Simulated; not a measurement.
# CoCu2SiS4: spectral function in the small cell's zone

How much of the parent's band structure survives the superstructure in CoCu2SiS4?

Method: DFT, LDA, plane-wave PAW, default files, scalar-relativistic, in the first sound run; inputs show where later runs differ.

## Step 1: The structure

Symmetry: I-42m, No. 121, tetragonal system. Conventional cell: a = 5.264 Å, b = 5.264 Å, c = 10.316 Å, α = 90.00°, β = 90.00°, γ = 90.00°. Cu has 4 S at 2.28 Å nearest. Co has 4 S at 2.38 Å nearest. S has 1 Si at 2.13 Å and 2 Cu at 2.28 Å and 1 Co at 2.38 Å nearest. Nearest to Si lie 4 S at 2.13 Å. Farther neighbours and most contacts between anions are not listed.

## Step 2: Effective bands

The supercell folds the bands of 4 small cells together. Projecting each state on the small cell's wave vectors undoes that and gives the initial-state part of what angle-resolved photoemission maps, without matrix elements.

input.yaml

```yaml
crystal:
  lattice:
    - [-2.6322, 2.6322, 5.158]
    - [2.6322, -2.6322, 5.158]
    - [2.6322, 2.6322, -5.158]
  atoms:
    - { symbol: Cu, position: [0.25, 0.75, 0.5], spin: 0.6 }
    - { symbol: Cu, position: [0.75, 0.25, 0.5], spin: 0.6 }
    - { symbol: Co, position: [0.0, 0.0, 0.0], spin: 2.0 }
    - { symbol: S, position: [0.1465, 0.6069, 0.0] }
    - { symbol: S, position: [0.8535, 0.8535, 0.4604] }
    - { symbol: S, position: [0.6069, 0.1465, 0.0] }
    - { symbol: S, position: [0.3931, 0.3931, 0.5396] }
    - { symbol: Si, position: [0.5, 0.5, 0.0] }
magnetization:
  spin_polarized: true
kpoints:
  mp_grid: { grid: [8, 8, 8] }
  band_path:
    path:
      - [[0.0, 0.0, 0.0], [0.0, 0.0, 0.5], [0.25, 0.25, 0.25], [0.0, 0.5, 0.0], [0.0, 0.0, 0.0], [0.5, 0.5, -0.5], [0.315105, 0.684895, -0.315105]]
      - [[-0.315105, 0.315105, 0.315105], [0.0, 0.0, 0.0]]
      - [[0.0, 0.0, 0.5], [-0.13021, 0.13021, 0.5]]
      - [[0.5, 0.5, -0.13021], [0.5, 0.5, -0.5]]
    npoints: 5
scf:
  occupations: { method: fermi_dirac, width: 0.02 }
  n_extra_bands: 10
hamiltonian:
  xc: lda
  pseudopotentials: { kind: paw }
output:
  forces: true
  stress: true
  dos:
    projected: true
    de: 0.05
    e_range: [-30, 12]
    nscf_kmesh: { grid: [10, 10, 10] }
  fatbands: true
  eigenstates:
    kpoints:
      - [0.0, 0.0, 0.0]
      - [0.04194925, -0.04194925, 0.04194925]
      - [0.0838985, -0.0838985, 0.0838985]
      - [0.12584775, -0.12584775, 0.12584775]
      - [0.167797, -0.167797, 0.167797]
      - [0.20974625, -0.20974625, 0.20974625]
      # [... 46 more points ...]
      - [0.41949233, -0.41949233, -0.41271033]
      - [0.46144167, -0.46144167, -0.45465967]
    e_range: [-7.0, 6.0]
    unfold: { supercell_matrix: [[2, 0, -1], [0, 2, -1], [-1, -1, 2]] }
  write_density: true
  write_potential: true
  elf: true
  volumetric_format: npy
```

Started as:

```
$ dft run input.yaml --threads 4 --pin off --max-ram 10240MiB --backend cpu --events-out ev --progress --plain --runs-dir out
```

Numbers of over 12 decimals in the logs are rounded to 6 here.

Output:

```text
scf.n_extra_bands = 10 over 42 filled bands (N_el = 83.0): the run solves 52 bands
Engine: dft, x86_64-unknown-linux-gnu
Pseudopotentials: kind: paw
Pseudopotential: Cu, paw, valence charge 19, recommended cutoff 420 eV (normal), Cu.paw
Pseudopotential: Co, paw, valence charge 17, recommended cutoff 420 eV (normal), Co.paw
Pseudopotential: S, paw, valence charge 6, recommended cutoff 420 eV (normal), S.paw
Pseudopotential: Si, paw, valence charge 4, recommended cutoff 420 eV (normal), Si.paw
Functional definition: SPW92
  exchange = slater_x
  correlation = pw_c
Crystal: 8 atoms, lattice volume = 142.948 Å³
Basis set: ecut = 420 eV, 2817 PW (Γ)
Bands: 52, of which v1, the nominal top of the filled ones, is band 42 counted from 1 (41 counted from 0)
Symmetry: 8 space group operations
Space group: I-42m (ITA 121), of the structure as read, at distance tolerance 5.2e-5 Å
Magnetic group: BNS 121.327 (UNI 987), of the structure as read, at distance tolerance 5.2e-5 Å
k-points: 59 of 512 (time reversal used)
Non-local potential: Cu, projectors of the file, l = 0: 3, l = 1: 2, l = 2: 3, l = 3: 1
Non-local potential: Co, projectors of the file, l = 0: 3, l = 1: 2, l = 2: 3, l = 3: 1
Non-local potential: S, projectors of the file, l = 0: 2, l = 1: 2, l = 2: 2
Non-local potential: Si, projectors of the file, l = 0: 2, l = 1: 2, l = 2: 2
PAW form: soft (Blöchl's): semilocal exchange-correlation on the pseudo side does not see the compensation charge
PAW frozen core: Cu, regenerated for the run's functional, and the local potential with it (the file was generated under x = pbe(κ = 0.804, μ = 0.219515), c = pbe(β = 0.066725))
PAW frozen core: Co, regenerated for the run's functional, and the local potential with it (the file was generated under x = pbe(κ = 0.804, μ = 0.219515), c = pbe(β = 0.066725))
PAW frozen core: S, regenerated for the run's functional, and the local potential with it (the file was generated under x = pbe(κ = 0.804, μ = 0.219515), c = pbe(β = 0.066725))
PAW frozen core: Si, regenerated for the run's functional, and the local potential with it (the file was generated under x = pbe(κ = 0.804, μ = 0.219515), c = pbe(β = 0.066725))
PAW one-centre angular grid: Cu, 590 points (default); XC on 64 Gauss nodes
PAW one-centre angular grid: Co, 590 points (default); XC on 64 Gauss nodes
PAW one-centre angular grid: S, 110 points (default); XC on 64 Gauss nodes
PAW one-centre angular grid: Si, 110 points (default); XC on 64 Gauss nodes
Initial density: superposition of atomic densities (chi_scale 0.1, normalization cell)
Starting moments: Σ|m| = 3.2 μB on 3 of 8 sites
Initial wavefunctions: pseudopotential atomic-orbital guess
Functional: x = slater, c = lda
SCF iter   1: F=—  HF=-22265.065433 eV  |F-HF|=—  |Δ(HF+E_count)|=         —  Δρ=9.52e-2 (↑6.64e-2 ↓9.52e-2)  dr2=3.01e1  dr2_m=4.20e-1  M=2.751 μB ∫|m|=2.765 μB  β_m=0.30  ethr=3.10e-3  ⟨swp⟩=7.5  Hψ=25309  notcnv=0
Mixer restart at iter 1: flushing history
preconditioner: auto → Kerker (q_TF=auto, 2.492 Å⁻¹)  [metal: Δε(μ)=0.002 eV  Ē_g=7.987 eV  σ=0.020 eV  W_gap=0.02  n_scr=36 (ndim 8)  ℏωp=23.9 eV  f_vac=0.000  D(μ)=9.58/eV (n_scr^D=104)]
spin=Collinear: Kerker preconditioning applied to the charge; magnetization (m = ρ↑ − ρ↓) channel mixes plain (no charge-response kernel on spin).
SCF iter   2: F=—  HF=-22265.049111 eV  |F-HF|=—  |Δ(HF+E_count)|=   1.63e-2  Δρ=4.68e-2 (↑3.21e-2 ↓4.68e-2)  dr2=3.31e0  dr2_m=6.72e-1  M=3.000 μB ∫|m|=3.001 μB  β_m=0.27  ethr=3.10e-3  ⟨swp⟩=3.1  Hψ=15212  notcnv=0  defer=390
SCF iter   3: F=—  HF=-22263.789843 eV  |F-HF|=—  |Δ(HF+E_count)|=    1.26e0  Δρ=2.10e-2 (↑1.79e-2 ↓2.10e-2)  dr2=1.02e0  dr2_m=2.39e-1  M=3.000 μB ∫|m|=3.002 μB  β_m=0.47  ethr=3.10e-3  ⟨swp⟩=2.0  Hψ=9923  notcnv=0  defer=392
SCF iter   4: F=—  HF=-22263.815854 eV  |F-HF|=—  |Δ(HF+E_count)|=   2.60e-2  Δρ=1.15e-2 (↑6.55e-3 ↓1.15e-2)  dr2=4.98e-1  dr2_m=1.98e-2  M=2.979 μB ∫|m|=2.984 μB  β_m=0.53  ethr=1.23e-3  ⟨swp⟩=2.3  Hψ=10524  notcnv=0  defer=397
SCF iter   5: F=—  HF=-22263.792141 eV  |F-HF|=—  |Δ(HF+E_count)|=   2.37e-2  Δρ=4.28e-3 (↑2.44e-3 ↓4.28e-3)  dr2=9.54e-2  dr2_m=6.50e-3  M=2.989 μB ∫|m|=2.994 μB  β_m=0.77  ethr=6.01e-4  ⟨swp⟩=2.1  Hψ=7583  notcnv=0  defer=400
SCF iter   6: F=—  HF=-22263.776343 eV  |F-HF|=—  |Δ(HF+E_count)|=         —  Δρ=9.16e-3 (↑3.87e-3 ↓9.16e-3)  dr2=1.53e-1  dr2_m=1.05e-2  M=3.000 μB ∫|m|=3.007 μB  β_m=0.77  ethr=1.15e-4  ⟨swp⟩=3.0  Hψ=11635  notcnv=0  defer=425
Mixer restart at iter 6: flushing history
SCF iter   7: F=—  HF=-22263.826506 eV  |F-HF|=—  |Δ(HF+E_count)|=   5.02e-2  Δρ=8.26e-3 (↑7.76e-3 ↓8.26e-3)  dr2=1.90e-1  dr2_m=9.47e-4  M=2.990 μB ∫|m|=2.996 μB  β_m=0.51  ethr=1.15e-4  ⟨swp⟩=3.0  Hψ=12539  notcnv=0  defer=422
SCF iter   8: F=—  HF=-22263.783068 eV  |F-HF|=—  |Δ(HF+E_count)|=   4.34e-2  Δρ=2.10e-3 (↑1.08e-3 ↓2.10e-3)  dr2=8.23e-3  dr2_m=2.08e-3  M=2.999 μB ∫|m|=3.006 μB  β_m=0.65  ethr=1.15e-4  ⟨swp⟩=2.7  Hψ=12577  notcnv=0  defer=419
SCF iter   9: F=—  HF=-22263.785281 eV  |F-HF|=—  |Δ(HF+E_count)|=   2.21e-3  Δρ=2.30e-3 (↑1.72e-3 ↓2.30e-3)  dr2=1.34e-2  dr2_m=1.22e-4  M=2.999 μB ∫|m|=3.006 μB  β_m=0.65  ethr=9.91e-6  ⟨swp⟩=2.1  Hψ=11940  notcnv=0  defer=419
SCF iter  10: F=—  HF=-22263.782175 eV  |F-HF|=—  |Δ(HF+E_count)|=   3.11e-3  Δρ=8.58e-4 (↑3.48e-4 ↓8.58e-4)  dr2=1.04e-3  dr2_m=1.11e-4  M=2.999 μB ∫|m|=3.006 μB  β_m=0.83  ethr=9.91e-6  ⟨swp⟩=2.0  Hψ=9305  notcnv=0  defer=419
SCF iter  11: F=—  HF=-22263.782400 eV  |F-HF|=—  |Δ(HF+E_count)|=   2.25e-4  Δρ=7.42e-5 (↑7.42e-5 ↓7.18e-5)  dr2=3.52e-5  dr2_m=2.49e-6  M=2.999 μB ∫|m|=3.006 μB  β_m=0.91  ethr=1.25e-6  ⟨swp⟩=2.0  Hψ=8582  notcnv=0  defer=419
SCF iter  12: F=—  HF=-22263.782402 eV  |F-HF|=—  |Δ(HF+E_count)|=   1.64e-6  Δρ=5.72e-5 (↑1.43e-5 ↓5.72e-5)  dr2=7.01e-6  dr2_m=1.21e-6  M=2.999 μB ∫|m|=3.006 μB  β_m=0.83  ethr=4.24e-8  ⟨swp⟩=2.1  Hψ=9516  notcnv=0  defer=419
SCF iter  13: F=—  HF=-22263.782401 eV  |F-HF|=—  |Δ(HF+E_count)|=   3.08e-7  Δρ=2.64e-5 (↑2.28e-5 ↓2.64e-5)  dr2=2.02e-6  dr2_m=2.74e-7  M=2.999 μB ∫|m|=3.006 μB  β_m=0.92  ethr=8.44e-9  ⟨swp⟩=2.1  Hψ=7595  notcnv=0  defer=419
SCF iter  14: F=—  HF=-22263.782401 eV  |F-HF|=—  |Δ(HF+E_count)|=   2.86e-7  Δρ=3.31e-6 (↑2.12e-6 ↓3.31e-6)  dr2=8.76e-8  dr2_m=1.55e-9  M=2.999 μB ∫|m|=3.006 μB  β_m=0.95  ethr=2.44e-9  ⟨swp⟩=2.3  Hψ=8153  notcnv=0  defer=419
SCF iter  15: F=-22263.782401 eV  HF=-22263.782401 eV  |F-HF|=6.88e-8  |Δ(HF+E_count)|=   1.94e-9  Δρ=6.98e-6 (↑1.84e-6 ↓6.98e-6)  dr2=8.89e-8  dr2_m=1.03e-8  M=2.999 μB ∫|m|=3.006 μB  ethr=1.06e-10  ⟨swp⟩=13.7  Hψ=41946  notcnv=0
SCF 1 converged in 15 iterations: F = -22263.782401 eV  dr2 = 8.89e-8
  greatest PAW one-centre occupation: 1.004 electrons in one spin orbital (limit 2), on the Co atom at site 2 (counted from 0), in its partial waves of l = 1
NSCF: frozen V_eff on 49 k-points
NSCF: frozen V_eff on 102 k-points
[...]
SCF converged after 15 iterations
Magnetization: 2.9987 μB (42.9994 up, 40.0006 down)
Absolute magnetization: 3.0052 μB (∫|ρ↑−ρ↓|, with the PAW one-centre terms)
Spin contamination: 0.0176 ħ² per cell (⟨S²⟩ above its minimum at these occupations)
Per-site moments (μB) at R_I (Å): [(0.119560, 0.940130), (0.119560, 0.940130), (2.090161, 0.980726), (0.074426, 0.880388), (0.074426, 0.880388), (0.074426, 0.880388), (0.074426, 0.880388), (0.010745, 0.880388)]
Free energy (F): -22263.782401 eV
Harris-Foulkes:  -22263.782401 eV  (|F-HF|=6.88e-8)
Internal energy: -22263.777289 eV  (E = F + TS)
E sigma→0 (E₀):  -22263.779845 eV
Entropy (-TS):   -0.005112 eV (-0.639 meV/atom)
Fermi energy:    8.076154 eV
--- Per-component energies (eV) ---
  E_band       = -1411.151097
  E_kinetic    = 1521.097824
  E_local      = -16433.133314  (includes V_loc(G=0)·N_el)
  E_nonlocal   = 1410.655211
  E_hartree    = 7179.259310
  E_xc         = -771.642966
  E_vxc        = -828.722234  (∫ρ·V_xc dr)
  E_paw        = -7412.860818  (= ΣΔE_a)
  E_vpaw       = -1439.548370  (= ΣTr[D̂ρ^β])
  E_aug_tail   = 0.000422  (compensation charges beyond the density's cutoff)
  E_ewald      = -7759.167649
  E_core_change = 2.014692  (= ΣΔE_core)
  E_smearing   = -0.005112  (= −TS)
  E_closure    = -0.000000  (closes the sum)
  Σ components = -22263.782401   (vs F -22263.782401, Δ=0.00e0)
--- Forces (eV/Å), atoms counted from 1 ---
  atom   1  Cu     0.00000000     0.00000000     0.00000000
  atom   2  Cu     0.00000000    -0.00000000     0.00000000
  atom   3  Co     0.00000000     0.00000000     0.00000000
  atom   4  S      0.76261106    -0.76261106     0.00773161
  atom   5  S      0.76261106     0.76261106    -0.00773161
  atom   6  S     -0.76261106     0.76261106     0.00773161
  atom   7  S     -0.76261106    -0.76261106    -0.00773161
  atom   8  Si     0.00000000     0.00000000     0.00000000
  max |Σ_I F_I| component: 4.86e-17 eV/Å
--- Stress (GPa, compression-positive) ---
       -6.477265       0.000000       0.000000
        0.000000      -6.477265      -0.000000
       -0.000000      -0.000000      -5.632776
  P = ⅓ Tr σ = -6.1958 GPa (-61.958 kbar)
--- Band table (eV; the first three rows and the last of 118) ---
  k-point 0 ↑: bands = [... 38 lower, 6.2826, 6.6134, 7.9397, 8.0348, 8.0348, 9.7627, 10.2840, 11.5775, ... 6 higher]
  k-point 1 ↑: bands = [... 38 lower, 6.4217, 6.7833, 7.5509, 7.7915, 7.9923, 10.2559, 10.6431, 12.0309, ... 6 higher]
  k-point 2 ↑: bands = [... 38 lower, 6.7224, 6.9303, 7.1891, 7.3208, 7.8605, 10.6030, 11.4663, 11.8426, ... 6 higher]
  k-point 58 ↓: bands = [... 38 lower, 7.4490, 7.5694, 8.2251, 8.2251, 8.6067, 10.8945, 10.8945, 11.1097, ... 6 higher]
```

The job ended after 89 s (4 threads of Intel Xeon Platinum 8259CL at 2.50GHz (Skylake/Cascade Lake), shared host; peak memory 1.1 GiB; 5.7 min of CPU time).

This step gave:

| Property | Result |
| --- | --- |
| free energy | -22263.7824 eV |
| energy at zero smearing | -22263.7798 eV |
| smearing term TS | 0.005112 eV |
| Fermi energy | 8.076 eV |
| magnetization | 2.999 μB |
| absolute magnetization | 3.005 μB |
| site moments | 0.1196, 0.1196, 2.090, 0.07443, 0.07443, 0.07443, 0.07443, 0.01074 μB |
| symmetry operations | 8 |
| pressure | -6.196 GPa |
| zero of energy | Fermi level |
| share of occupied states in no projected shell | 0.0133 of the occupied states in the window |
| DOS at the Fermi level | 4.093 states/eV/cell |

A(k,E), total, spin up over k along the path and E. Zero: Fermi level.

Ten even steps from '0' (0.02 eV⁻¹) to '9' (3.17 eV⁻¹), each cell a mean:
```
100100001002200011011122211200
421120011011132443200111022110
022112220100013101101001211122
004322112111111000121122010221
020232332110011100221110000023
120001100000000212101110000000
300000000000000021000000000000
000000000000000000000000000000
000000000000000000000000000000
840000000001112487421110000000
155100000122223512244322110000
004622322312233000211234333223
111377555454452111133334444665
665567888766655566667766777778
112233223443332211221222344442
000000000000000000000000000000
434555553334444343455554322245
996321002333457999854445433310
013201221211232000110000333112
000243334223210000010000023543
000012222320010000012000232122
000000000011100000001322100000
```
Columns: k along the path (Å⁻¹) from 0 to 5.39 (not evenly spaced); rows upwards: E (eV) from -6.70 to 5.02.

A(k,E), total, spin dn over k along the path and E. Zero: Fermi level.

Values in eV⁻¹, 12 rows by 16 columns, each cell a mean:
```
0.88 0.44 0.48 0.16 0.40 0.36 0.56 0.70 0.97 0.80 0.42 0.43 0.53 0.56 0.52 0.24
0.36 1.01 0.61 0.78 0.64 0.54 0.32 0.56 0.26 0.36 0.53 0.33 0.56 0.44 0.51 0.75
0.45 0.35 0.63 0.72 0.37 0.26 0.28 0.35 0.53 0.53 0.53 0.58 0.30 0.09 0.13 0.62
0.46 0.05 0.05 0.05 0.04 0.04 0.05 0.05 0.38 0.37 0.06 0.06 0.04 0.03 0.03 0.05
1.31 0.75 0.48 0.51 0.49 0.53 0.88 0.88 1.28 1.23 0.85 0.93 0.70 0.39 0.33 0.46
0.79 0.91 0.92 0.95 0.89 0.70 0.52 0.76 0.82 0.84 0.87 0.82 0.87 0.80 0.91 0.99
0.44 0.99 1.25 0.85 0.95 1.28 0.97 1.01 0.44 0.46 0.92 1.04 1.11 1.38 1.31 0.89
1.10 1.08 1.25 1.65 1.52 1.15 1.33 1.05 1.09 1.09 1.03 0.97 1.05 1.08 1.19 1.56
0.71 0.72 0.83 0.81 0.62 0.65 0.74 0.71 0.71 0.73 0.89 0.97 0.77 0.50 0.54 0.76
1.77 1.45 0.66 0.52 0.71 0.92 0.92 1.57 1.79 1.75 1.23 0.95 1.18 1.12 0.77 0.53
0.20 0.47 1.06 0.98 1.15 0.86 0.80 0.36 0.20 0.23 0.36 0.14 0.13 0.74 1.26 1.07
0.06 0.10 0.15 0.35 0.23 0.40 0.33 0.17 0.07 0.06 0.31 0.62 0.63 0.39 0.17 0.30
```
Columns: k along the path (Å⁻¹) from 0 to 5.39 (not evenly spaced); rows upwards: E (eV) from -6.70 to 5.02.

Electronic bands along the path, in eV, zero at the Fermi level; # counts the bands kept:

| point | up #24 | up #25 | up #26 | up #27 | down #23 | down #24 | down #25 | down #26 |
| --- | --- | --- | --- | --- | --- | --- | --- | --- |
| Γ | -1.46 | -0.14 | -0.04 | -0.04 | -0.65 | -0.17 | 0.64 | 0.64 |
| 0.40 of the way | -1.07 | -0.93 | -0.55 | -0.15 | -0.59 | -0.03 | 0.10 | 0.50 |
| X | -0.99 | -0.74 | -0.31 | -0.19 | -0.54 | 0.28 | 0.35 | 0.47 |
| 0.40 of the way | -1.02 | -0.75 | -0.41 | -0.19 | -0.52 | 0.29 | 0.30 | 0.48 |
| P | -0.76 | -0.76 | -0.76 | -0.18 | -0.47 | 0.20 | 0.30 | 0.52 |
| 0.40 of the way | -0.99 | -0.86 | -0.68 | -0.40 | -0.47 | 0.00 | 0.30 | 0.36 |
| N | -1.37 | -0.98 | -0.88 | -0.49 | -0.41 | -0.28 | 0.03 | 0.13 |
| 0.40 of the way | -1.24 | -1.02 | -0.61 | -0.25 | -0.56 | -0.22 | 0.12 | 0.27 |
| Γ | -1.46 | -0.14 | -0.04 | -0.04 | -0.65 | -0.17 | 0.64 | 0.64 |
| 0.60 of the way | -1.52 | -0.83 | -0.61 | -0.61 | -0.65 | -0.33 | 0.23 | 0.23 |
| M | -1.23 | -1.23 | -0.86 | -0.86 | -0.63 | -0.51 | 0.15 | 0.15 |
| 0.60 of the way | -1.35 | -1.21 | -0.97 | -0.46 | -0.52 | -0.46 | 0.02 | 0.11 |
| S | -1.44 | -1.42 | -0.86 | -0.25 | -0.45 | -0.40 | -0.02 | 0.16 |
| jump to S0 | -1.44 | -1.42 | -0.86 | -0.25 | -0.45 | -0.40 | -0.02 | 0.16 |
| 0.60 of the way | -1.25 | -0.68 | -0.41 | -0.34 | -0.61 | -0.15 | 0.30 | 0.32 |
| Γ | -1.46 | -0.14 | -0.04 | -0.04 | -0.65 | -0.17 | 0.64 | 0.64 |
| jump to X | -0.99 | -0.74 | -0.31 | -0.19 | -0.54 | 0.28 | 0.35 | 0.47 |
| 0.40 of the way | -0.98 | -0.77 | -0.34 | -0.23 | -0.50 | 0.24 | 0.34 | 0.48 |
| R | -0.93 | -0.88 | -0.48 | -0.37 | -0.40 | 0.09 | 0.22 | 0.47 |
| jump to G | -0.93 | -0.88 | -0.48 | -0.37 | -0.40 | 0.09 | 0.22 | 0.47 |
| 0.40 of the way | -1.12 | -0.96 | -0.69 | -0.65 | -0.43 | -0.27 | -0.06 | 0.36 |
| M | -1.23 | -1.23 | -0.86 | -0.86 | -0.63 | -0.51 | 0.15 | 0.15 |

Of the projections kept (Cu s, Cu d, Co s, Co d, S s, S p, Si s, Si p, not projected), the largest for each band there; the rest of the weight can lie on other orbitals:

| point | up #24 | up #25 | up #26 | up #27 | down #23 | down #24 | down #25 | down #26 |
| --- | --- | --- | --- | --- | --- | --- | --- | --- |
| Γ | Co d 0.60 | S p 0.53 | S p 0.54 | S p 0.54 | Cu d 0.37 | Co d 0.87 | Co d 0.47 | Co d 0.47 |
| X | S p 0.39 | Cu d 0.48 | S p 0.56 | S p 0.53 | Co d 0.89 | Co d 0.40 | Co d 0.67 | Co d 0.77 |
| P | Cu d 0.49 | S p 0.46 | S p 0.46 | S p 0.53 | Co d 0.85 | Co d 0.69 | Co d 0.40 | Co d 0.70 |
| N | Cu d 0.59 | Cu d 0.41 | Cu d 0.50 | S p 0.49 | Co d 0.81 | Co d 0.71 | Co d 0.73 | Co d 0.80 |
| Γ | Co d 0.60 | S p 0.53 | S p 0.54 | S p 0.54 | Cu d 0.37 | Co d 0.87 | Co d 0.47 | Co d 0.47 |
| M | Cu d 0.62 | Co d 0.51 | Cu d 0.48 | Cu d 0.48 | Co d 0.67 | Co d 0.93 | Co d 0.65 | Co d 0.65 |

Peaks of A(k,E) at the labelled points: for each region the eleven nearest the zero at most, each over 6 % of that point's highest, and the highest may be left out; weight and spread sum the levels within three half widths or 0.3 eV, so near peaks share levels. Peaks of the spectral function, the first 40 of 66 rows:

| point | weight on | E (eV) | A (1/eV) | weight near the peak | rms spread of levels (eV) |
| --- | --- | --- | --- | --- | --- |
| Γ | total | -3.28 | 1.348 | 0.259 | 0 |
| Γ | total | -2.24 | 6.167 | 2.648 | 0.119 |
| Γ | total | -1.46 | 0.724 | 0.293 | 0.102 |
| Γ | total | -1.26 | 0.996 | 0.293 | 0.102 |
| Γ | total | -0.68 | 2.546 | 0.626 | 0.022 |
| Γ | total | -0.06 | 6.61 | 2.125 | 0.052 |
| Γ | total | 0.64 | 4.232 | 1.469 | 0.101 |
| Γ | total | 0.84 | 2.67 | 1.469 | 0.101 |
| Γ | total | 1.7 | 3.826 | 1.623 | 0.09 |
| Γ | total | 1.86 | 3.886 | 1.623 | 0.09 |
| Γ | total | 2.2 | 0.84 | 0.208 | 0.101 |
| X | total | -2.64 | 2.356 | 0.818 | 0.078 |
| X | total | -2.48 | 2.794 | 1.771 | 0.174 |
| X | total | -2.18 | 7.121 | 3.381 | 0.102 |
| X | total | -2.02 | 6.999 | 3.358 | 0.1 |
| X | total | -1.42 | 4.193 | 1.992 | 0.127 |
| X | total | -0.82 | 1.571 | 0.591 | 0.102 |
| X | total | -0.62 | 1.789 | 0.857 | 0.135 |
| X | total | -0.52 | 1.664 | 0.724 | 0.113 |
| X | total | 0.14 | 2.388 | 0.573 | 0 |
| X | total | 0.52 | 1.176 | 0.259 | 0 |
| X | total | 2.48 | 3.268 | 0.762 | 0 |
| U | total | -2.04 | 6.165 | 2.579 | 0.147 |
| U | total | -1.68 | 3.85 | 1.567 | 0.115 |
| U | total | -1.52 | 3.259 | 1.833 | 0.136 |
| U | total | -1.16 | 1.447 | 0.746 | 0.127 |
| U | total | -0.7 | 1.464 | 0.525 | 0.073 |
| U | total | -0.58 | 1.585 | 0.755 | 0.16 |
| U | total | -0.32 | 1.291 | 0.639 | 0.168 |
| U | total | -0.14 | 1.006 | 0.655 | 0.17 |
| U | total | 0.08 | 1.491 | 0.682 | 0.151 |
| U | total | 0.26 | 1.313 | 0.549 | 0.099 |
| U | total | 0.74 | 1.078 | 0.247 | 0 |
| K | total | -2.54 | 3.914 | 1.423 | 0.107 |
| K | total | -2.14 | 4.867 | 2.659 | 0.151 |
| K | total | -1.92 | 4.628 | 1.84 | 0.105 |
| K | total | -1.52 | 3.464 | 0.894 | 0.055 |
| K | total | -1.08 | 3.488 | 1.778 | 0.144 |
| K | total | -0.88 | 3.951 | 1.708 | 0.115 |
| K | total | -0.56 | 1.504 | 0.879 | 0.136 |

[end of part 1 of 3]

[Logs are printed without paths, hosts, clocks, repeated set-up lines and the standing remarks that a program may print on its own settings, such as how far it seeks lower states.]

[Hosts, paths, dates, database ids (printed as entryN), source tags and the programs' standing remarks are cut or masked in the printed files.]

[Maps of the electrostatic potential energy from the program leave out the sawtooth potential of an applied field or a dipole correction, so their vacuum need not be flat; work functions include it.]
